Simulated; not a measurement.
# Charge state +1 of Mg_i (void) in Si3N4 (P6_3/m), part 2 of 2

How does the lattice of Si3N4 (P6_3/m) respond to Mg_i (void) at charge +1, and which states lie at the filling edge? The model is a cell of 126 host atoms with 1 Mg put in.

Plane-wave PAW DFT, PBEsol; relaxation and single points of a defect supercell at fixed charge in a uniform background.

So far: The starting structure; Relaxation, PBEsol.

### Step 3. Single point

Level of this step: plane-wave PAW DFT, PBEsol; single point of a charged defect supercell on the structure relaxed with PBEsol; PAW set soft_1.

Defect states can disperse in a cell of this size, so the energy is taken again at a 2×2×2 shifted mesh, on the relaxed structure. This run also reports how far each state near the gap is spread, and the spin density at the nuclei.

The sampling is now a 2×2×2 shifted mesh.

File qp1_M1.point/input.yaml:

```yaml
crystal:
  checkpoint: "../qp1_M1.relax.run"
  host: checkpoint
total_charge: 1
basis:
  ecutwfc: 420
  xc_grid: 2
hamiltonian:
  xc: pbesol
  pseudopotentials: { kind: paw, paw: { folder: soft_1 }, xc_functional: pbe }
kpoints:
  mp_grid: { grid: [2, 2, 2], shift: [0.5, 0.5, 0.5] }
magnetization:
  spin_polarized: true
  initial_magnetization: 1
  spin_locking: { lock_magnetization: hard }
scf:
  occupations: { method: fermi_dirac, width: 0.01 }
  max_iter: 80
output:
  forces: true
  eigenvalues: true
  charged_corrections:
    epsilon: [4.29, 4.29, 4.37]
    static_epsilon: [8.29, 8.29, 8.25]
    defect_position: [0.0, 1.0, 0.666667]
  eigenstates: { localisation: true }
  populations: true
  efg: {}
checkpoint:
  read: "../qp1_M1.relax.run"
  write: "../qp1_M1.point.run"
  compress: false
  write_wavefunctions: false
  write_every: 100000
```

The run is started by

```console
$ dft run input.yaml --threads 4 --pin off --max-ram 15073MiB --backend cpu --events-out ev --progress --plain --runs-dir out
```

Numbers of over 12 decimals in the logs are rounded to 6 here.

The program printed:

```text
[...]
crystal.checkpoint: the structure is that of <dir>, a `relax` run, at its step 5: its result, under pbesol at a charge of 1 e; 127 atoms read, 0 with a starting moment; crystal.structure_sha256 for this input is
[...]
Crystal: 127 atoms, lattice volume = 1318.628 Å³
Basis set: ecut = 420 eV, 25805 PW (Γ), exchange–correlation on 180×180×120 points (8 copies of the dense FFT grid, shifted against one another)
Bands: 420, of which v1, the nominal top of the filled ones, is band 293 counted from 1 (292 counted from 0)
Symmetry: 1 space group operations
[...]
k-points: 4 of 8 (time reversal used)
[...]
Stability of the state it starts from, as read at its close in the collinear treatment: not read negative (Ritz values of 1 − χ₀K, real part plus size of imaginary part, from 1.0 to 1.1, by its mixing steps under no symmetry); [...]
Starting moments: Σ|m| = 1 μB on 127 of 127 sites; this step starts from the density that it was given
[...]
iter 1 solved again at ethr=1.78e-7 eV; its pass at ethr=3.10e-3 eV (dr2=1.04e-3 eV) is discarded
[...]
SCF iter   5: F=-62883.851011 eV  HF=-62883.851011 eV  |F-HF|=1.19e-8  |Δ(HF+E_count)|=   7.33e-8  Δρ=4.33e-7 (↑4.21e-7 ↓4.33e-7)  dr2=1.35e-8  dr2_m=2.58e-10  M=1.000 μB ∫|m|=1.038 μB  ethr=1.71e-11  ⟨swp⟩=9.1  Hψ=12436  notcnv=0
SCF 1 converged in 5 iterations: F = -62883.851011 eV  dr2 = 1.35e-8
[...]
SCF converged after 5 iterations
Magnetization: 1.0000 μB (293.0000 up, 292.0000 down)
Absolute magnetization: 1.0386 μB (∫|ρ↑−ρ↓|, with the PAW one-centre terms)
[...]
Per-site moments (μB) at R_I (Å): [(0.000279674, 0.713791), (2.7718520778534545e-5, 0.715391), (0.000177587, 0.715286), [... 124 left out ...]
Free energy (F): -62883.851011 eV
[...]
Internal energy: -62883.851011 eV  (E = F + TS)
E sigma→0 (E₀):  -62883.851011 eV
Fermi energy:    12.077399 (↑ 12.205163, ↓ 10.264521) eV
[...]
--- Forces (eV/Å), atoms counted from 1 ---
  atom   1  Si     0.00206699     0.00202031    -0.00031290
  atom   2  Si     0.00173373     0.00085119     0.00086107
  [... 49 atoms left out ...]
  atom  52  Si    -0.00223787     0.00373375    -0.00355874
  [... 4 atoms left out ...]
  atom  57  Si    -0.00422356    -0.00268496     0.00000060
  [... 11 atoms left out ...]
  atom  69  N     -0.00572131     0.01028133     0.00688611
  [... 6 atoms left out ...]
  atom  76  N     -0.00994905    -0.00611836     0.00649423
  [... 7 atoms left out ...]
  atom  84  N      0.01117586    -0.00549539     0.00589938
  [... 17 atoms left out ...]
  atom 102  Si    -0.00404590    -0.00010176     0.00134107
  [... 9 atoms left out ...]
  atom 112  N     -0.00974056     0.00484113    -0.00587705
  [... 4 atoms left out ...]
  atom 117  N      0.00978129     0.00646279    -0.00958497
  [... 3 atoms left out ...]
  atom 121  N      0.00669884    -0.00904010    -0.00333311
  [... 5 atoms left out ...]
  atom 127  Mg    -0.00064327    -0.00019085     0.00095635
  max |Σ_I F_I| component: 1.28e-5 eV/Å
--- PAW observables at the nuclei: V_zz in 10²¹ V/m², potentials from the cell's mean, atoms counted from 1 ---
  [... 102 lines on atoms farther from the defect left out ...]
  atom  52  Si V_zz =    -2.270074   η = 0.9322   by run symmetry: allowed
            electrostatic potential = -1359.635298 V   contact ρ = 12820.656956 e/Å³   contact ρ_s (e/Å³): all electrons +0.009623, valence +0.011194
  [... 8 lines on atoms farther from the defect left out ...]
  atom  57  Si V_zz =    -2.264554   η = 0.9316   by run symmetry: allowed
[...]
atom  69  N  V_zz =    -4.066304   η = 0.0500   by run symmetry: allowed
[...]
atom  76  N  V_zz =    -4.065581   η = 0.0494   by run symmetry: allowed
[...]
atom  84  N  V_zz =    -4.067885   η = 0.0497   by run symmetry: allowed
[...]
atom 102  Si V_zz =    -2.258750   η = 0.9343   by run symmetry: allowed
[...]
atom 112  N  V_zz =    -4.066516   η = 0.0501   by run symmetry: allowed
[...]
atom 117  N  V_zz =    -4.068996   η = 0.0503   by run symmetry: allowed
[...]
atom 121  N  V_zz =    -4.067100   η = 0.0498   by run symmetry: allowed
[...]
atom 127  Mg V_zz =    +1.350277   η = 0.0001   by run symmetry: allowed
[...]
F Makov-Payne    = n/a  (the rows are of the electrons' constant alone; dft place-levels tells what screens the charge)
[...]
--- Band table (eV; the first three rows and the last of 8) ---
[...]
[... further k-points left out ...]
--- Löwdin populations: 127 sites ---
  site symbol       q [e]    m [muB]
     0     Si      2.6412     0.0019
     1     Si      2.6394     0.0003
  [... 49 atoms left out ...]
    51     Si      2.7005     0.0072
  [... 4 atoms left out ...]
    56     Si      2.7005     0.0073
  [... 11 atoms left out ...]
    68      N      5.9230     0.0275
  [... 6 atoms left out ...]
    75      N      5.9232     0.0275
  [... 7 atoms left out ...]
    83      N      5.9229     0.0276
  [... 17 atoms left out ...]
   101     Si      2.7001     0.0072
  [... 9 atoms left out ...]
   111      N      5.9230     0.0272
  [... 4 atoms left out ...]
   116      N      5.9227     0.0273
  [... 3 atoms left out ...]
   120      N      5.9228     0.0272
  [... 5 atoms left out ...]
   126     Mg      8.8987     0.6114
  spilling = 0.013986 (of n_electrons = 585.000000)
```

It took 8.1 min on 4 threads of Arm Neoverse V1, shared host; peak memory 9.9 GiB; 30 min of CPU time.

Reading the cycles: dr2 is the Hartree energy of the density residual (eV), the measure of convergence; HF is the Harris–Foulkes estimate of the energy, which meets the free energy F at convergence.

Under PBEsol at a 2×2×2 shifted mesh the largest force component on this structure is 0.01 eV/Å.

From eigenstates.tsv, first k-point; energies on the run's zero. The participation number counts the atoms that a state is spread over, of 127; bands count from 0.

```tsv
spin	band	energy (eV)	occupation	participation	largest share on	share
down	286	7.742	1.00	60.1	N71	0.03
down	287	7.764	1.00	56.2	N31	0.03
down	288	7.906	1.00	32.5	N24	0.06
down	289	7.907	1.00	32.5	N19	0.06
down	290	7.970	1.00	73.8	N24	0.02
down	291	8.031	1.00	59.0	N61	0.03
down	292	12.410	0.00	7.7	Mg127	0.34
down	293	12.775	0.00	92.3	Si88	0.02
down	294	12.812	0.00	94.6	Si52	0.03
down	295	12.841	0.00	106.4	Mg127	0.03
down	296	13.007	0.00	61.8	Si88	0.03
up	287	7.760	1.00	55.8	N31	0.03
up	288	7.904	1.00	31.6	N66	0.07
up	289	7.905	1.00	31.5	N19	0.06
up	290	7.963	1.00	72.4	N24	0.02
up	291	8.029	1.00	58.7	N108	0.03
up	292	11.762	1.00	5.6	Mg127	0.40
up	293	12.640	0.00	22.2	Mg127	0.19
up	294	12.765	0.00	90.4	Si43	0.02
up	295	12.804	0.00	93.7	Si52	0.03
up	296	12.965	0.00	105.4	Mg127	0.02
up	297	13.055	0.00	68.3	Si52	0.03
```

Under PBEsol at the first k-point of a 2×2×2 shifted mesh, the highest filled state is spin up, spread over 6 of 127 atoms, and the lowest empty one, 0.65 eV above it, is spin down, spread over 8 of 127 atoms.

Valence electrons by atom (Löwdin), nearest atoms first, with the excess over far atoms of the same element, which can also hold differences between inequivalent host sites (the log counts sites from 0):

```tsv
atom	distance from the centre (Å)	electrons	excess
Mg127	0.00	8.899	-
N76	2.50	5.923	0.023
N84	2.50	5.923	0.023
N121	2.50	5.923	0.023
N69	2.51	5.923	0.023
N112	2.51	5.923	0.023
N117	2.51	5.923	0.023
Si52	2.85	2.701	0.062
```

The largest moments in the atoms' spheres: Mg127 0.21, N84 0.02, N69 0.02, N76 0.02, N117 0.02, N121 0.02 μB.

Contact couplings A = (2/3) μ0 ge μB gN μN ρs / (2S h), for each element's most abundant magnetic isotope:

```tsv
atom	isotope	distance from the centre (Å)	contact spin density (e/Å³)	A (MHz)
Mg127	25Mg	0.00	10.4	-420.2
N84	14N	2.50	0.232	11.1
N76	14N	2.50	0.231	11.1
N69	14N	2.51	0.231	11.1
N117	14N	2.51	0.230	11.0
N121	14N	2.50	0.230	11.0
N112	14N	2.51	0.229	11.0
Si87	29Si	5.74	0.0222	-2.9
Si98	29Si	5.74	0.0222	-2.9
Si96	29Si	5.75	0.0221	-2.9
```

From the caveats of place-levels on the PBEsol run of this state at a 2×2×2 shifted mesh, each cut to its opening words:

- charge +1 (1 μB): flagged: stability check not made

### Step 4. What came out

- charge: +1
- total moment: 1.00 μB, locked in the input
- energy gained in the first finished relaxation of this state as set up: 4.91 eV, from the start as set up
- largest displacement from the places given at the start: 0.07 Å
- neighbours of Mg127: N 2.50, N 2.50, N 2.51, N 2.51, N 2.51, N 2.51 Å
- correction by place-levels, image charge and alignment (PBEsol): 0.37 eV
- highest filled state at the first k-point: spin up, spread over 6 of 127 atoms
- lowest empty state at the first k-point: 0.65 eV above it, spin down, spread over 8 of 127 atoms
- largest contact hyperfine coupling: -420 MHz (25Mg, Mg127)

In words: At charge +1 the cell relaxes by 4.91 eV from its start (a figure that depends in part on that start) in its first finished relaxation; after the last one (PBEsol) atoms stand up to 0.07 Å from the places given at the start; at the first k-point the highest filled state is spread over 6 of 127 atoms and the lowest empty one lies 0.65 eV above it. place-levels (PBEsol) holds charge +1 at 1 μB, and puts (+2/+1) at 3.12 eV and (+1/0) at 3.58 eV above the valence top, with a gap of 4.19 eV. The energy fell by 4.905 eV from the randomly displaced start; against the sites as typed, Si43 ends farthest off, by 0.07 Å, once the mean shift is taken out. Against a neutral run at the same places, place-levels reads the difference in charge as narrow (1.84 Å where it is widest against the cell, wide from 1.98 Å); the carrier so read can be that of either run. What this leaves open: the images are only 8.7 Å apart; PBEsol makes the gap too small and tends to spread out bound carriers.

[Logs are printed without paths, hosts, clocks, repeated set-up lines and the standing remarks that a program may print on its own settings, such as how far it seeks lower states.]

[Hosts, paths, dates, database ids (printed as entryN), source tags and the programs' standing remarks are cut or masked in the printed files.]

[A defect's name tells the site on which it was built; relaxed atoms can leave that site.]

[For some hosts the program warned that the k-mesh of the response run may be too coarse for force constants and the static dielectric constant; such warnings are not shown here.]
